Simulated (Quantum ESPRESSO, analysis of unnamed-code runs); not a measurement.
# Vibrations at H_O in SiO2 (P3_221) from displaced atoms (Quantum ESPRESSO), part 2 of 2

Aim: the highest vibrational modes at H_O in SiO2 (P3_221), charge 0, from forces under small displacements. Model: a cell of 72 host atoms with 1 O taken out and 1 H put in.

Quantum ESPRESSO 7.5; Quantum ESPRESSO plane-wave DFT, PBE, GBRV 1.5 PBE potentials; relaxation and finite-displacement force constants of a defect supercell.

So far: The structure; Relaxation.

## 2. Relaxation (continued)

Level of this step: Quantum ESPRESSO plane-wave DFT, PBE, GBRV 1.5 PBE potentials; relaxation of all atoms of a defect supercell at fixed charge in a uniform background (Quantum ESPRESSO).

Step by step (22 of 44):

```tsv
step	energy less that of the first step (eV)
0	0.0000
2	-0.5937
4	-0.6986
6	-0.7564
8	-0.7976
10	-0.8235
12	-0.8413
14	-0.8579
16	-0.8694
18	-0.8776
20	-0.8825
23	-0.8871
25	-0.8886
27	-0.8899
29	-0.8912
31	-0.8922
33	-0.8928
35	-0.8933
37	-0.8938
39	-0.8943
41	-0.8946
43	-0.8949
```

The atoms that moved most (Å):

```tsv
atom	dx	dy	dz	length
O25	-0.172	0.155	-0.158	0.280
H5	0.062	-0.143	0.229	0.277
O17	0.126	-0.198	-0.008	0.235
Si21	-0.121	0.145	-0.090	0.210
O27	-0.130	0.046	-0.157	0.209
O51	0.145	-0.013	0.086	0.169
O15	0.083	-0.096	0.111	0.169
Si11	0.077	-0.078	0.126	0.167
```

First to last step the energy falls by 0.895 eV; the largest move, 0.28 Å, is that of O25 and 1 other atom alike.

## 3. Displaced atoms

Forces at +u and −u give one row of force constants by a central difference; the threshold is tighter, since small differences of forces are read.

6 atoms, the light atom and those nearest to it (H5, O7, Si11, O15, O17 and Si21) are moved by ±0.015 Å along x, y and z, one at a time: 36 runs. The first:

Input file pw.in:

```
&CONTROL
  calculation = 'scf'
  prefix = 'pwscf'
  outdir = './tmp'
  pseudo_dir = './pseudo'
  tprnfor = .true.
  disk_io = 'low'
/
&SYSTEM
  ibrav = 0
  nat = 72
  ntyp = 3
  ecutwfc = 45
  ecutrho = 360
  nbnd = 198
  occupations = 'smearing'
  smearing = 'fd'
  degauss = 0.00073499
  nspin = 2
  starting_magnetization(1) = 0.125
  starting_magnetization(2) = 0.0833
  starting_magnetization(3) = 0.5
  tot_magnetization = 1
  nosym = .true.
/
&ELECTRONS
  conv_thr = 1d-09
  electron_maxstep = 100
  mixing_beta = 0.3
  startingpot = 'file'
  startingwfc = 'file'
/
ATOMIC_SPECIES
Si    28.0850 si_pbe_v1.uspp.F.UPF
O     15.9990 o_pbe_v1.2.uspp.F.UPF
H      1.0080 h_pbe_v1.4.uspp.F.UPF
CELL_PARAMETERS angstrom
  10.0453486328    0.0000000000    0.0000000000
  -5.0226743164    8.6995271960    0.0000000000
   0.0000000000    0.0000000000   11.0208862231
ATOMIC_POSITIONS angstrom
Si    -1.2002224860    2.0865102776    1.8296180592
Si     1.3132589387    2.3190385581   -0.0025175299
[... 1 atom line left out ...]
O     -1.1578229855    3.2918088517    2.9273515916
H      0.9069636303    3.5028031114    5.0350272687
[... 1 atom line left out ...]
O      1.3767487320    1.1273688852    4.3772434583
[... 3 atom lines left out ...]
Si     1.3685503206    2.1923586457    5.6221266516
[... 5 atom lines left out ...]
O      2.8720000751    2.3784751078    6.2176877121
[... 3 atom lines left out ...]
Si    -0.2364081017    4.4882629532    3.5853251474
[... 50 atom lines left out ...]
O      5.8839448554    5.0753192754    8.0893303491
K_POINTS gamma
```

Launch:

```bash
$ OMP_NUM_THREADS=1 mpirun -n 4 pw.x -in pw.in > pw.out
```

What it wrote:

```text
[shortened: banners, details of potentials and solvers, and blank lines are left out]
[banner, memory and clock lines left out]
     gamma-point specific algorithms are used
     one sub-group per band group will be used
     bravais-lattice index     =            0
     lattice parameter (alat)  =      18.9830  a.u.
     unit-cell volume          =    6499.4078 (a.u.)^3
     number of atoms/cell      =           72
     number of atomic types    =            3
     number of electrons       =       379.00 (up: 190.00, down: 189.00)
     number of Kohn-Sham states=          198
     kinetic-energy cutoff     =      45.0000  Ry
     charge density cutoff     =     360.0000  Ry
     scf convergence threshold =      1.0E-09
     mixing beta               =       0.3000
     number of iterations used =            8  plain     mixing
     Exchange-correlation=  SLA  PW   PBX  PBC
                           (   1   4   3   4   0   0   0)
     crystal axes: (cart. coord. in units of alat)
[...]
total energy              =   -1757.00084563 Ry
     estimated scf accuracy    <       0.00043721 Ry
     total magnetization       =     1.00 Bohr mag/cell
[...]
iteration #  8     ecut=    45.00 Ry     beta= 0.30
[...]
k = 0.0000 0.0000 0.0000 ( 16568 PWs)   bands (ev):
   -17.2713 -16.8571 -16.8533 -16.8419 -16.8354 -16.8112 -16.7876 -16.7615
[...]
k = 0.0000 0.0000 0.0000 ( 16568 PWs)   bands (ev):
   -17.2672 -16.8553 -16.8515 -16.8375 -16.8286 -16.8093 -16.7839 -16.7547
[...]
the spin up/dw Fermi energies are     6.8150    3.3598 ev
!    total energy              =   -1757.00083037 Ry
     estimated scf accuracy    <          5.4E-10 Ry
[...]
total magnetization       =     1.00 Bohr mag/cell
     absolute magnetization    =     1.06 Bohr mag/cell
     convergence has been achieved in   8 iterations
     Forces acting on atoms (cartesian axes, Ry/au):
     atom    1 type  1   force =     0.00018258    0.00029037   -0.00031238
[...]
Total force =     0.003894     Total SCF correction =     0.000065
```

Force on H5 when it is itself moved (eV/Å):

```tsv
move	Fx	Fy	Fz
−x	0.0525	-0.0278	-0.0013
+x	-0.0320	0.0285	-0.0057
−y	-0.0208	0.1576	-0.0386
+y	0.0357	-0.1477	0.0260
−z	0.0117	-0.0311	0.0390
+z	0.0073	0.0334	-0.0454
```

## 4. The modes

The force constants among the moved atoms are symmetrised, corrected on the diagonal by the sum over all atoms, weighted by the masses and diagonalised.

Frequencies (cm⁻¹): 186, 210, 220, 268, 328, 375, 407, 451, 525, 569, 589, 603, 778, 878, 1010, 1014, 1049, 1774.

The highest, neighbours within 1.3 cm⁻¹ together:

```tsv
mode (cm⁻¹)	modes	mostly on	share
1774	1	H5	0.95
1049	1	O17	0.83
1014	1	O7	0.82
1010	1	O15	0.80
878	1	H5	0.89
778	1	H5	0.76
603	1	Si21	0.99
589	1	Si21	0.99
```

With one mass changed (modes that lie mostly on that atom and can be followed):

```tsv
atom	new mass (u)	mode (cm⁻¹)	with the new mass (cm⁻¹)	old over new
H5	2.014	1774	1286	1.379
H5	2.014	878	662	1.327
H5	2.014	778	640	1.215
```

## 5. Results

```yaml
atoms_displaced: 6
highest_modes: 1774, 1049, 1014, 1010 cm⁻¹
highest_mode_lies_on: H5, share 0.95
```

What this shows: The highest mode lies at 1774 cm⁻¹, with a share of 0.95 on H5. In the relaxed cell the nearest neighbours of H5 are Si11 at 1.51 Å, Si21 at 2.08 Å and O7 at 2.51 Å. Whether the electrons beyond those of H⁺ bind to the hydrogen or fill the cell's lowest conduction state wasn't tested here. A mass of 2.01 u on H5 moves the 1774 cm⁻¹ mode to 1286 cm⁻¹, a ratio of 1.379 against 1.414 for the atom alone on a fixed wall. The host's spectrum isn't part of this session; modes inside it are discrete here only because the other atoms are held. Limits: harmonic modes at zero temperature, one cell at the zone centre, and PBE's own bond lengths, which move frequencies by a few per cent; hydrogen in a bridge or a short hydrogen bond is strongly anharmonic, and modes on the outer displaced atoms depend on the cut.

[Logs are printed without paths, hosts, clocks, repeated set-up lines and the standing remarks that a program may print on its own settings, such as how far it seeks lower states.]

[Hosts, paths, dates, database ids (printed as entryN), source tags and the programs' standing remarks are cut or masked in the printed files.]
